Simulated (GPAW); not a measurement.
An input for GPAW 26.7.0 (CsI (Pm-3m)):

```python
import json
import numpy as np
from gpaw.mpi import world
from gpaw import GPAW

calc = GPAW('gs.gpw').fixed_density(kpts={'size': (6, 6, 6), 'gamma': True},
    nbands=121,
    convergence={'bands': 104},
    txt='nscf.txt')
calc.write('full.gpw', mode='all')
res = {}
kpts = calc.get_ibz_k_points()
res['kpts'] = kpts
res['eigenvalues'] = [calc.get_eigenvalues(kpt=k) for k in range(len(kpts))]
res['n_electrons'] = calc.get_number_of_electrons()

if world.rank == 0:
    with open('result.json', 'w') as f:
        json.dump(res, f, default=lambda x: x.tolist())
```

```sh
mpirun -n 4 gpaw python run.py
```

The stored states that it reads are on a 6×6×6 mesh. The structure is cubic, space group Pm-3m (No. 221). The conventional cell has a = 4.567 Å, b = 4.567 Å, c = 4.567 Å, α = 90.00°, β = 90.00°, γ = 90.00°. Nearest to Cs lie 8 I at 3.95 Å. I has 8 Cs at 3.95 Å nearest. Farther neighbours and most contacts between anions are not listed.

Question: Estimate wall time and host memory on 4 MPI ranks of Intel Xeon 6975P-C (Granite Rapids), shared host.

It took 19 s; on shared hardware allow 9.5 s to 38 s. Peak host memory was 0.81 GiB.

[Paths, hosts, dates, memory and timing lines, banners, echoed tables and standing remarks are left out of the program output.]

[Logs are printed without paths, hosts, clocks, repeated set-up lines and the standing remarks that a program may print on its own settings, such as how far it seeks lower states.]

[Runs of the session that timed out or met a known fault of the program may be left out.]

[Hosts, paths, dates, database ids (printed as entryN), source tags and the programs' standing remarks are cut or masked in the printed files.]
